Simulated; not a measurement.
# Li_i (10-fold void) in LiMgVO4 (Cmcm), charge −1

Aim: the structure, spin and electronic states of Li_i (10-fold void) in LiMgVO4 (Cmcm) with charge −1. The model is a cell of 56 host atoms with 1 Li put in.

Method: plane-wave PAW DFT, PBEsol; relaxation and single points of a defect supercell at fixed charge in a uniform background.

## (1) The starting structure

The cell holds 57 atoms: 9 Li, 8 Mg, 8 V and 32 O. Its edges and angles: a = 10.594 Å, b = 8.385 Å, c = 10.248 Å, α = 68.5°, β = 47.4°, γ = 64.1°. It derives from LiMgVO4 (space group Cmcm). Nearest the centre at fractional (0.512, 0.488, 0.488): Li57 at 0.00 Å, V18 at 2.00 Å, V23 at 2.00 Å, O31 at 2.00 Å, O45 at 2.00 Å, Li2 at 2.09 Å, Li7 at 2.09 Å, O52 at 2.18 Å. The cell carries charge −1.

Screening for the image-charge correction: ε∞ = (3.63, 3.69, 3.60), ε0 = (12.15, 8.58, 7.38), computed on the host (DFPT, PBEsol).

The cell's shortest repeat is 8.4 Å.

The total moment is held at 2 μB.

## (2) Relaxing the atoms, PBEsol

Each atom starts 0.05 Å or so off its site in a random direction: a symmetric start keeps its symmetry, and would miss off-centre moves and Jahn–Teller distortions. Forces are taken at one point at (¼, ¼, ¼). The cell holds 1 electron more than the neutral one, with a uniform background that keeps it neutral on the whole. The moment is locked at 2 μB to get this spin state; other moments, where tried, are runs of their own.

qm1_M2.relax/input.yaml reads:

```yaml
crystal:
  lattice:
    - [0.0, 8.5717248, 6.22503206]
    - [5.61714234, 0.0, 6.22503206]
    - [5.61714234, 8.5717248, 0.0]
  atoms:
    - { symbol: Li, position: [0.4561773, 0.2938227, 0.2061773] }
    - { symbol: Li, position: [0.4561773, 0.2938227, 0.7061773] }
    - { symbol: Li, position: [0.9561773, 0.7938227, 0.2061773] }
    - { symbol: Li, position: [0.9561773, 0.7938227, 0.7061773] }
    - { symbol: Li, position: [0.0438227, 0.2061773, 0.2938227] }
    - { symbol: Li, position: [0.0438227, 0.2061773, 0.7938227] }
    - { symbol: Li, position: [0.5438227, 0.7061773, 0.2938227] }
    - { symbol: Li, position: [0.5438227, 0.7061773, 0.7938227] }
    - { symbol: Mg, position: [0.0, 0.5, 0.0] }
    - { symbol: Mg, position: [0.0, 0.5, 0.5] }
    - { symbol: Mg, position: [0.5, 0.0, 0.0] }
    - { symbol: Mg, position: [0.5, 0.0, 0.5] }
    - { symbol: Mg, position: [0.25, 0.75, 0.25] }
    - { symbol: Mg, position: [0.25, 0.75, 0.75] }
    - { symbol: Mg, position: [0.75, 0.25, 0.25] }
    - { symbol: Mg, position: [0.75, 0.25, 0.75] }
    - { symbol: V, position: [0.30234376, 0.44765624, 0.05234376] }
    - { symbol: V, position: [0.30234376, 0.44765624, 0.55234376] }
    - { symbol: V, position: [0.80234376, 0.94765624, 0.05234376] }
    - { symbol: V, position: [0.80234376, 0.94765624, 0.55234376] }
    - { symbol: V, position: [0.19765624, 0.05234376, 0.44765624] }
    - { symbol: V, position: [0.19765624, 0.05234376, 0.94765624] }
    - { symbol: V, position: [0.69765624, 0.55234376, 0.44765624] }
    - { symbol: V, position: [0.69765624, 0.55234376, 0.94765624] }
    - { symbol: O, position: [0.35567399, 0.61446977, 0.38553023] }
    - { symbol: O, position: [0.35567399, 0.61446977, 0.88553023] }
    - { symbol: O, position: [0.85567399, 0.11446977, 0.38553023] }
    - { symbol: O, position: [0.85567399, 0.11446977, 0.88553023] }
    - { symbol: O, position: [0.25754378, 0.99245622, 0.26235582] }
    - { symbol: O, position: [0.25754378, 0.99245622, 0.76235582] }
    - { symbol: O, position: [0.75754378, 0.49245622, 0.26235582] }
    - { symbol: O, position: [0.75754378, 0.49245622, 0.76235582] }
    - { symbol: O, position: [0.24245622, 0.50754378, 0.23764418] }
    - { symbol: O, position: [0.24245622, 0.50754378, 0.73764418] }
    - { symbol: O, position: [0.74245622, 0.00754378, 0.23764418] }
    - { symbol: O, position: [0.74245622, 0.00754378, 0.73764418] }
    - { symbol: O, position: [0.36446977, 0.10567399, 0.39432601] }
    - { symbol: O, position: [0.36446977, 0.10567399, 0.89432601] }
    - { symbol: O, position: [0.86446977, 0.60567399, 0.39432601] }
    - { symbol: O, position: [0.86446977, 0.60567399, 0.89432601] }
    - { symbol: O, position: [0.14432601, 0.88553023, 0.11446977] }
    - { symbol: O, position: [0.14432601, 0.88553023, 0.61446977] }
    - { symbol: O, position: [0.64432601, 0.38553023, 0.11446977] }
    - { symbol: O, position: [0.64432601, 0.38553023, 0.61446977] }
    - { symbol: O, position: [0.48764418, 0.26235582, 0.49245622] }
    - { symbol: O, position: [0.48764418, 0.26235582, 0.99245622] }
    - { symbol: O, position: [0.98764418, 0.76235582, 0.49245622] }
    - { symbol: O, position: [0.98764418, 0.76235582, 0.99245622] }
    - { symbol: O, position: [0.01235582, 0.23764418, 0.00754378] }
    - { symbol: O, position: [0.01235582, 0.23764418, 0.50754378] }
    - { symbol: O, position: [0.51235582, 0.73764418, 0.00754378] }
    - { symbol: O, position: [0.51235582, 0.73764418, 0.50754378] }
    - { symbol: O, position: [0.13553023, 0.39432601, 0.10567399] }
    - { symbol: O, position: [0.13553023, 0.39432601, 0.60567399] }
    - { symbol: O, position: [0.63553023, 0.89432601, 0.10567399] }
    - { symbol: O, position: [0.63553023, 0.89432601, 0.60567399] }
    - { symbol: Li, position: [0.512065, 0.487935, 0.487935] }
  host:
    repeats: [1, 1, 1]
    atoms:
      - { symbol: Li, position: [0.4561773, 0.2938227, 0.2061773] }
      - { symbol: Li, position: [0.4561773, 0.2938227, 0.7061773] }
      # ... 54 more atoms of the perfect host
total_charge: -1
basis:
  ecutwfc: 420
  xc_grid: 2
hamiltonian:
  xc: pbesol
kpoints:
  mp_grid: { grid: [1, 1, 1], shift: [0.25, 0.25, 0.25] }
magnetization:
  spin_polarized: true
  initial_magnetization: 2
  spin_locking: { lock_magnetization: hard }
scf:
  occupations: { method: fixed }
  max_iter: 60
output:
  forces: true
  charged_corrections:
    epsilon: [3.63, 3.69, 3.6]
    static_epsilon: [12.15, 8.58, 7.38]
    defect_position: [0.512065, 0.487935, 0.487935]
relax:
  f_tol: 0.02
  max_steps: 80
  random_displacement: { amplitude: 0.05, seed: 7483 }
checkpoint:
  write: "../qm1_M2.relax.run"
  compress: false
  write_wavefunctions: true
  write_every: 100000
```

The run is started by

```bash
$ dft run input.yaml --threads 4 --pin off --max-ram 7536MiB --backend cpu --events-out ev --progress --plain --runs-dir out
```

Numbers of over 12 decimals in the logs are rounded to 6 here.

The program printed:

```text
[... repeated set-up lines and file paths are left out, and long positions are rounded to six places ...]
Engine: dft, aarch64-unknown-linux-gnu
Pseudopotentials: kind: paw
Pseudopotential: Li, paw, valence charge 3, recommended cutoff 420 eV (normal), Li.paw
Pseudopotential: Mg, paw, valence charge 10, recommended cutoff 420 eV (normal), Mg.paw
Pseudopotential: V, paw, valence charge 13, recommended cutoff 420 eV (normal), V.paw
Pseudopotential: O, paw, valence charge 6, recommended cutoff 420 eV (normal), O.paw
Functional definition: PBEsol
  exchange = pbesol_x
  correlation = pbesol_c
Crystal: 57 atoms, lattice volume = 599.453 Å³
Basis set: ecut = 420 eV, 11639 PW (Γ), exchange–correlation on 144×120×144 points (8 copies of the dense FFT grid, shifted against one another)
Bands: 260, of which v1, the nominal top of the filled ones, is band 202 counted from 1 (201 counted from 0)
Symmetry: 1 space group operations
k-points: 1
Non-local potential: Li, projectors of the file, l = 0: 3, l = 1: 2, l = 2: 1
Non-local potential: Mg, projectors of the file, l = 0: 3, l = 1: 2, l = 2: 1
Non-local potential: V, projectors of the file, l = 0: 3, l = 1: 2, l = 2: 3, l = 3: 1
Non-local potential: O, projectors of the file, l = 0: 2, l = 1: 2, l = 2: 1
PAW form: soft (Blöchl's): semilocal exchange-correlation on the pseudo side does not see the compensation charge
PAW frozen core: Mg, regenerated for the run's functional, and the local potential with it (the file was generated under x = pbe(κ = 0.804, μ = 0.219515), c = pbe(β = 0.066725))
PAW frozen core: V, regenerated for the run's functional, and the local potential with it (the file was generated under x = pbe(κ = 0.804, μ = 0.219515), c = pbe(β = 0.066725))
PAW frozen core: O, regenerated for the run's functional, and the local potential with it (the file was generated under x = pbe(κ = 0.804, μ = 0.219515), c = pbe(β = 0.066725))
PAW one-centre angular grid: Li, 110 points (default); XC on 64 Gauss nodes
PAW one-centre angular grid: Mg, 110 points (default); XC on 64 Gauss nodes
PAW one-centre angular grid: V, 590 points (default); XC on 64 Gauss nodes
PAW one-centre angular grid: O, 110 points (default); XC on 64 Gauss nodes
Initial density: superposition of atomic densities (chi_scale 0.1, normalization cell, long waves kept (reshape's long-wave potential 0.17 eV rms))
Starting moments: Σ|m| = 2 μB on 57 of 57 sites
Initial wavefunctions: pseudopotential atomic-orbital guess
Functional: x = pbesol(κ = 0.804, μ = 0.123457), c = pbesol(β = 0.046)
SCF iter   1: F=—  HF=-58213.079755 eV  |F-HF|=—  |Δ(HF+E_count)|=         —  Δρ=5.94e-2 (↑5.94e-2 ↓4.61e-2)  dr2=8.68e1  dr2_m=1.11e0  M=2.000 μB ∫|m|=2.104 μB  β_m=0.30  ethr=3.10e-3  ⟨swp⟩=4.0  Hψ=1702  notcnv=0  defer=80
preconditioner: auto → Resta (q_TF=auto, 2.555 Å⁻¹)  ε∞=5.6  [insulator: Δε(μ)=0.186 eV  Ē_g=11.399 eV  n_scr=174 (ndim 8)  ℏωp=24.4 eV  f_vac=0.000  ε∞_Penn≈5.6]
spin=Collinear: Resta preconditioning applied to the charge; magnetization (m = ρ↑ − ρ↓) channel mixes plain (no charge-response kernel on spin).
SCF iter   2: F=—  HF=-58205.063319 eV  |F-HF|=—  |Δ(HF+E_count)|=    8.02e0  Δρ=3.90e-2 (↑3.90e-2 ↓3.24e-2)  dr2=2.92e1  dr2_m=7.53e-1  M=2.000 μB ∫|m|=2.070 μB  β_m=0.28  ethr=3.10e-3  ⟨swp⟩=2.0  Hψ=944  notcnv=0  defer=101
SCF iter   3: F=—  HF=-58203.444210 eV  |F-HF|=—  |Δ(HF+E_count)|=    1.62e0  Δρ=2.96e-2 (↑2.96e-2 ↓2.04e-2)  dr2=1.49e1  dr2_m=8.71e-1  M=2.000 μB ∫|m|=2.095 μB  β_m=0.34  ethr=3.10e-3  ⟨swp⟩=3.0  Hψ=864  notcnv=0  defer=107
SCF iter   4: F=—  HF=-58202.588597 eV  |F-HF|=—  |Δ(HF+E_count)|=   8.56e-1  Δρ=2.67e-2 (↑2.67e-2 ↓1.67e-2)  dr2=1.26e1  dr2_m=4.19e-1  M=2.000 μB ∫|m|=2.137 μB  β_m=0.30  ethr=3.10e-3  ⟨swp⟩=2.5  Hψ=876  notcnv=0  defer=87
SCF iter   5: F=—  HF=-58202.381662 eV  |F-HF|=—  |Δ(HF+E_count)|=   2.07e-1  Δρ=3.58e-2 (↑3.58e-2 ↓8.56e-3)  dr2=1.71e1  dr2_m=1.38e0  M=2.000 μB ∫|m|=2.287 μB  β_m=0.22  ethr=3.10e-3  ⟨swp⟩=2.5  Hψ=938  notcnv=0  defer=91
SCF iter   6: F=—  HF=-58201.549047 eV  |F-HF|=—  |Δ(HF+E_count)|=   8.33e-1  Δρ=1.63e-2 (↑1.63e-2 ↓4.89e-3)  dr2=2.71e0  dr2_m=3.13e-1  M=2.000 μB ∫|m|=2.233 μB  β_m=0.34  ethr=3.10e-3  ⟨swp⟩=1.5  Hψ=497  notcnv=0  defer=95
SCF iter   7: F=—  HF=-58201.529075 eV  |F-HF|=—  |Δ(HF+E_count)|=   2.00e-2  Δρ=1.00e-2 (↑1.00e-2 ↓4.36e-3)  dr2=1.42e0  dr2_m=9.51e-2  M=2.000 μB ∫|m|=2.227 μB  β_m=0.33  ethr=6.71e-4  ⟨swp⟩=2.0  Hψ=584  notcnv=0  defer=87
SCF iter   8: F=—  HF=-58201.487711 eV  |F-HF|=—  |Δ(HF+E_count)|=   4.14e-2  Δρ=6.03e-3 (↑6.03e-3 ↓2.43e-3)  dr2=4.79e-1  dr2_m=3.91e-2  M=2.000 μB ∫|m|=2.228 μB  β_m=0.36  ethr=3.51e-4  ⟨swp⟩=2.0  Hψ=443  notcnv=0  defer=107
SCF iter   9: F=—  HF=-58201.509077 eV  |F-HF|=—  |Δ(HF+E_count)|=   2.14e-2  Δρ=5.46e-3 (↑5.46e-3 ↓2.25e-3)  dr2=4.38e-1  dr2_m=2.40e-2  M=2.000 μB ∫|m|=2.236 μB  β_m=0.30  ethr=1.18e-4  ⟨swp⟩=2.0  Hψ=626  notcnv=0  defer=110
SCF iter  10: F=—  HF=-58201.497515 eV  |F-HF|=—  |Δ(HF+E_count)|=   1.16e-2  Δρ=4.63e-3 (↑4.63e-3 ↓1.03e-3)  dr2=2.26e-1  dr2_m=2.77e-2  M=2.000 μB ∫|m|=2.260 μB  β_m=0.32  ethr=1.08e-4  ⟨swp⟩=2.0  Hψ=499  notcnv=0  defer=111
SCF iter  11: F=—  HF=-58201.508620 eV  |F-HF|=—  |Δ(HF+E_count)|=   1.11e-2  Δρ=4.58e-3 (↑4.58e-3 ↓9.84e-4)  dr2=2.63e-1  dr2_m=2.30e-2  M=2.000 μB ∫|m|=2.297 μB  β_m=0.25  ethr=5.59e-5  ⟨swp⟩=2.0  Hψ=516  notcnv=0  defer=112
SCF iter  12: F=—  HF=-58201.501589 eV  |F-HF|=—  |Δ(HF+E_count)|=   7.03e-3  Δρ=1.90e-3 (↑1.90e-3 ↓5.07e-4)  dr2=4.13e-2  dr2_m=4.56e-3  M=2.000 μB ∫|m|=2.281 μB  β_m=0.28  ethr=5.59e-5  ⟨swp⟩=2.0  Hψ=438  notcnv=0  defer=112
SCF iter  13: F=—  HF=-58201.502056 eV  |F-HF|=—  |Δ(HF+E_count)|=   4.67e-4  Δρ=6.41e-4 (↑6.41e-4 ↓3.68e-4)  dr2=4.01e-3  dr2_m=5.22e-4  M=2.000 μB ∫|m|=2.284 μB  β_m=0.43  ethr=1.02e-5  ⟨swp⟩=2.0  Hψ=515  notcnv=0  defer=110
SCF iter  14: F=—  HF=-58201.504753 eV  |F-HF|=—  |Δ(HF+E_count)|=   2.70e-3  Δρ=1.70e-3 (↑1.70e-3 ↓3.09e-4)  dr2=3.22e-2  dr2_m=3.43e-3  M=2.000 μB ∫|m|=2.285 μB  β_m=0.43  ethr=9.93e-7  ⟨swp⟩=2.0  Hψ=822  notcnv=0  defer=112
SCF iter  15: F=—  HF=-58201.504685 eV  |F-HF|=—  |Δ(HF+E_count)|=   6.80e-5  Δρ=1.13e-3 (↑1.13e-3 ↓2.03e-4)  dr2=1.40e-2  dr2_m=1.51e-3  M=2.000 μB ∫|m|=2.295 μB  β_m=0.32  ethr=9.93e-7  ⟨swp⟩=2.0  Hψ=774  notcnv=0  defer=112
SCF iter  16: F=—  HF=-58201.504273 eV  |F-HF|=—  |Δ(HF+E_count)|=   4.12e-4  Δρ=3.25e-4 (↑3.25e-4 ↓1.14e-4)  dr2=1.40e-3  dr2_m=9.93e-5  M=2.000 μB ∫|m|=2.292 μB  β_m=0.30  ethr=9.93e-7  ⟨swp⟩=1.5  Hψ=489  notcnv=0  defer=112
[...]
SCF iter   4: F=—  HF=-58204.306299 eV  |F-HF|=—  |Δ(HF+E_count)|=   3.24e-5  Δρ=4.05e-4 (↑4.05e-4 ↓1.07e-4)  dr2=1.73e-3  dr2_m=2.12e-4  M=2.000 μB ∫|m|=2.369 μB  β_m=0.22  ethr=6.85e-7  ⟨swp⟩=1.0  Hψ=430  notcnv=0  defer=90
SCF iter   5: F=—  HF=-58204.306275 eV  |F-HF|=—  |Δ(HF+E_count)|=   2.36e-5  Δρ=1.32e-4 (↑1.32e-4 ↓6.36e-5)  dr2=2.58e-4  dr2_m=1.62e-5  M=2.000 μB ∫|m|=2.367 μB  β_m=0.20  ethr=4.28e-7  ⟨swp⟩=1.0  Hψ=430  notcnv=0  defer=90
SCF iter   6: F=—  HF=-58204.306217 eV  |F-HF|=—  |Δ(HF+E_count)|=   5.87e-5  Δρ=3.91e-5 (↑3.91e-5 ↓3.34e-5)  dr2=2.67e-5  dr2_m=6.75e-7  M=2.000 μB ∫|m|=2.367 μB  β_m=0.26  ethr=6.39e-8  ⟨swp⟩=1.5  Hψ=431  notcnv=0  defer=90
SCF iter   7: F=—  HF=-58204.307023 eV  |F-HF|=—  |Δ(HF+E_count)|=   8.06e-4  Δρ=2.33e-5 (↑2.33e-5 ↓1.46e-5)  dr2=6.74e-6  dr2_m=5.25e-7  M=2.000 μB ∫|m|=2.367 μB  β_m=0.50  ethr=6.60e-9  ⟨swp⟩=2.0  Hψ=691  notcnv=0  defer=90
SCF iter   8: F=—  HF=-58204.307024 eV  |F-HF|=—  |Δ(HF+E_count)|=   5.55e-7  Δρ=2.43e-5 (↑2.43e-5 ↓1.27e-5)  dr2=9.48e-6  dr2_m=3.91e-7  M=2.000 μB ∫|m|=2.367 μB  β_m=0.38  ethr=1.67e-9  ⟨swp⟩=2.0  Hψ=763  notcnv=0  defer=90
SCF iter   9: F=—  HF=-58204.307023 eV  |F-HF|=—  |Δ(HF+E_count)|=   6.11e-7  Δρ=5.71e-6 (↑5.71e-6 ↓4.52e-6)  dr2=5.30e-7  dr2_m=3.14e-8  M=2.000 μB ∫|m|=2.367 μB  β_m=0.38  ethr=1.67e-9  ⟨swp⟩=2.0  Hψ=676  notcnv=0  defer=90
SCF iter  10: F=—  HF=-58204.307023 eV  |F-HF|=—  |Δ(HF+E_count)|=   8.75e-8  Δρ=4.10e-6 (↑4.10e-6 ↓2.39e-6)  dr2=1.87e-7  dr2_m=2.33e-8  M=2.000 μB ∫|m|=2.367 μB  β_m=0.43  ethr=1.31e-10  ⟨swp⟩=2.0  Hψ=587  notcnv=0  defer=90
SCF iter  11: F=—  HF=-58204.307023 eV  |F-HF|=—  |Δ(HF+E_count)|=   2.56e-8  Δρ=3.78e-6 (↑3.78e-6 ↓1.74e-6)  dr2=1.78e-7  dr2_m=1.79e-8  M=2.000 μB ∫|m|=2.367 μB  β_m=0.42  ethr=2.48e-11  ⟨swp⟩=3.0  Hψ=1173  notcnv=0
SCF iter  12: F=—  HF=-58204.307023 eV  |F-HF|=—  |Δ(HF+E_count)|=   1.96e-8  Δρ=5.64e-6 (↑5.64e-6 ↓1.45e-6)  dr2=3.88e-7  dr2_m=3.31e-8  M=2.000 μB ∫|m|=2.367 μB  β_m=0.31  ethr=4.40e-11  ⟨swp⟩=2.0  Hψ=674  notcnv=0  defer=90
iter 13 did not close the SCF: its close was put off for a magnetic moment that had not settled (scf_convergence_deferred on its scf_iter line)
SCF iter  13: F=-58204.307023 eV  HF=-58204.307023 eV  |F-HF|=4.53e-8  |Δ(HF+E_count)|=   7.53e-9  Δρ=2.07e-6 (↑2.07e-6 ↓7.20e-7)  dr2=5.57e-8  dr2_m=4.71e-9  M=2.000 μB ∫|m|=2.367 μB  β_m=0.25  ethr=2.48e-11  ⟨swp⟩=2.0  Hψ=1126  notcnv=0
SCF iter  14: F=-58204.307023 eV  HF=-58204.307023 eV  |F-HF|=2.60e-9  |Δ(HF+E_count)|=  6.40e-10  Δρ=7.09e-7 (↑7.09e-7 ↓3.82e-7)  dr2=7.43e-9  dr2_m=6.57e-10  M=2.000 μB ∫|m|=2.367 μB  ethr=1.38e-11  ⟨swp⟩=1.0  Hψ=958  notcnv=0
SCF 7 converged in 14 iterations: F = -58204.307023 eV  dr2 = 7.43e-9
relax step   7: F+E_penalty+E_count = -58204.30702306 eV  Δ(F+E_penalty+E_count) = -7.426e-4 eV  max|allowed force component| = 1.386e-2 eV/Å  Δτ_max = 0.0086 Å  (14 SCF iters, accepted)
NSCF: frozen V_eff on 1 k-points
the band table was solved once a step of the walk had ended and its energy, with any forces and stress, was formed, with the checks that follow a solve (2135 applications of the Hamiltonian). They found nothing against the state; [...]
SCF converged after 14 iterations
Stability checked in part: among states of this total moment the steps that led to this state did not find it unstable. No probe was made; neither looks for a lower state of another moment (fixed_total_moment; see scf.lower_state_search)
Magnetization: 2.0000 μB (203.0000 up, 201.0000 down)
Absolute magnetization: 2.3722 μB (∫|ρ↑−ρ↓|, with the PAW one-centre terms)
Spin contamination: 0.0106 ħ² per cell (⟨S²⟩ above its minimum at these occupations)
Per-site moments (μB) at R_I (Å): [(0.000536782, 0.791958), (0.00172053, 0.764015), (0.000822985, 0.762600), [... 54 left out ...]
Free energy (F): -58204.307023 eV
Harris-Foulkes:  -58204.307023 eV  (|F-HF|=2.60e-9)
Internal energy: -58204.307023 eV  (E = F + TS)
E sigma→0 (E₀):  -58204.307023 eV
Fermi energy:    8.847806 (↑ 8.847806, ↓ 5.407157) eV
--- Per-component energies (eV) ---
  E_band       = -5810.928231
  E_kinetic    = 9135.037158
  E_local      = -35904.671472  (includes V_loc(G=0)·N_el)
  E_nonlocal   = 1632.472227
  E_hartree    = 13549.161100
  E_xc         = -3712.627550
  E_vxc        = -4758.683616  (∫ρ·V_xc dr)
  E_paw        = -15977.413849  (= ΣΔE_a)
  E_vpaw       = -3013.484910  (= ΣTr[D̂ρ^β])
  E_aug_tail   = 0.081070  (compensation charges beyond the density's cutoff)
  E_ewald      = -26929.143251
  E_core_change = 2.797544  (= ΣΔE_core)
  E_smearing   = -0.000000  (= −TS)
  E_closure    = -0.000000  (closes the sum)
  E_deformation_potential = -15.950215  (in the stress; not in F)
  Σ components = -58204.307023   (vs F -58204.307023, Δ=0.00e0)
--- Forces (eV/Å), atoms counted from 1 ---
  atom   1  Li    -0.00039089    -0.00045206    -0.00095619
  atom   2  Li    -0.00134605     0.00121813    -0.00559712
  [... 4 atoms left out ...]
  atom   7  Li    -0.00096243     0.00100097     0.00288962
  [... 10 atoms left out ...]
  atom  18  V     -0.00613092     0.00241827     0.00062984
  [... 4 atoms left out ...]
  atom  23  V     -0.01385812     0.00173971     0.00053047
  [... 1 atom left out ...]
  atom  25  O     -0.00003015    -0.00254784     0.00683888
  [... 5 atoms left out ...]
  atom  31  O      0.00132921     0.00100170     0.00207671
  [... 2 atoms left out ...]
  atom  34  O      0.00471828     0.00566050    -0.00139342
  [... 10 atoms left out ...]
  atom  45  O      0.00095507     0.00292720    -0.00390178
  [... 6 atoms left out ...]
  atom  52  O      0.00395825    -0.00403283    -0.00087856
  [... 4 atoms left out ...]
  atom  57  Li    -0.00216912    -0.00112640     0.00007938
  max |Σ_I F_I| component: 2.49e-5 eV/Å
--- Charged-cell corrections in eV (Makov–Payne, q = -1.000 e, ε = [12.150, 8.580, 7.380]) ---
  F (periodic)     = -58204.307023  (uncorrected; the corrections below are reported, never added to it)
  E_corr1          = +0.266744  (monopole, q²α_M/2ε̄L, of the cell on which ε is isotropic)
  F Makov-Payne    = -58204.040279  (F + E_corr1; no measured alignment; for a localised charge, not one spread in a band: unchecked)
  no potential alignment in this run, which stands beside a crystal: run the host's input off dft write-host-input, and read the two finished runs by dft place-levels (neither reads a slab, a wire or a sheet, whose cell leaves a vacuum)
--- Band table (eV) ---
  k-point 0 ↑: bands = ["-66.6672", "-66.6651", "-66.6631", "-66.6627", [... 252 left out ...] "15.6846", "15.8722", "15.9774", "16.1046"]
  k-point 0 ↓: bands = ["-66.6668", "-66.6647", "-66.6628", "-66.6624", [... 252 left out ...] "15.7094", "15.9055", "16.0250", "16.1265"]
--- Relaxed structure (7 steps of the walk, 7 accepted, 0 SCFs on fresh bases) ---
  F+E_penalty+E_count = -58204.30702306 eV   max|allowed force component| = 1.386e-2 eV/Å
  atoms:
    - { symbol: Li, position: [0.461957, 0.291713, 0.199557] }
    - { symbol: Li, position: [0.448300, 0.282081, 0.717486] }
    [... 4 atoms left out ...]
    - { symbol: Li, position: [0.551616, 0.718787, 0.281941] }
    [... 10 atoms left out ...]
    - { symbol: V, position: [0.279674, 0.441271, 0.557865] }
    [... 4 atoms left out ...]
    - { symbol: V, position: [0.720353, 0.559513, 0.441487] }
    [... 1 atom left out ...]
    - { symbol: O, position: [0.358469, 0.609553, 0.390494] }
    [... 5 atoms left out ...]
    - { symbol: O, position: [0.750545, 0.499067, 0.264171] }
    [... 2 atoms left out ...]
    - { symbol: O, position: [0.249571, 0.501694, 0.735072] }
    [... 10 atoms left out ...]
    - { symbol: O, position: [0.486975, 0.264257, 0.497595] }
    [... 6 atoms left out ...]
    - { symbol: O, position: [0.513162, 0.736534, 0.501593] }
    [... 4 atoms left out ...]
    - { symbol: Li, position: [0.500070, 0.500324, 0.499652] }
```

Elapsed: 3.1 min, on 4 threads of Arm Neoverse V1, shared host; peak memory 2 GiB; 12 min of CPU time.

The steps of the relaxation:

| step | energy less that of the first step (eV) | largest force component (eV/Å) |
| --- | --- | --- |
| 1 | 0.0000 | 8.2239 |
| 2 | -1.8718 | 4.1087 |
| 3 | -2.6943 | 0.4987 |
| 4 | -2.7640 | 0.5552 |
| 5 | -2.7985 | 0.0745 |
| 6 | -2.8020 | 0.0524 |
| 7 | -2.8028 | 0.0139 |

The atoms that moved most (Å, from the sites as typed, ahead of the random displacement, the mean shift of all atoms taken out):

| atom | dx | dy | dz | length |
| --- | --- | --- | --- | --- |
| O54 | -0.004 | -0.064 | -0.251 | 0.259 |
| O39 | -0.002 | 0.064 | 0.250 | 0.258 |
| V18 | -0.007 | -0.144 | -0.184 | 0.234 |
| V23 | 0.004 | 0.144 | 0.183 | 0.233 |
| Li57 | 0.133 | 0.000 | 0.000 | 0.133 |
| Li2 | -0.004 | 0.032 | -0.125 | 0.129 |
| Li7 | 0.002 | -0.033 | 0.124 | 0.128 |
| Li6 | 0.003 | 0.056 | -0.096 | 0.112 |

The largest force component ends at 0.0139 eV/Å, within the tolerance of 0.02 eV/Å. The energy fell by 2.80 eV, counted from the randomly displaced start.

Neighbours of Li57 at the end:

| atom | distance (Å) |
| --- | --- |
| O34 | 2.047 |
| O31 | 2.047 |
| O45 | 2.052 |
| O52 | 2.053 |
| O44 | 2.158 |
| O25 | 2.159 |
| Li2 | 2.203 |
| Li7 | 2.203 |
| V23 | 2.227 |
| V18 | 2.227 |

(Continued in part 2 of 2.)

[Logs are printed without paths, hosts, clocks, repeated set-up lines and the standing remarks that a program may print on its own settings, such as how far it seeks lower states.]

[Hosts, paths, dates, database ids (printed as entryN), source tags and the programs' standing remarks are cut or masked in the printed files.]

[A defect's name tells the site on which it was built; relaxed atoms can leave that site.]

[For some hosts the program warned that the k-mesh of the response run may be too coarse for force constants and the static dielectric constant; such warnings are not shown here.]
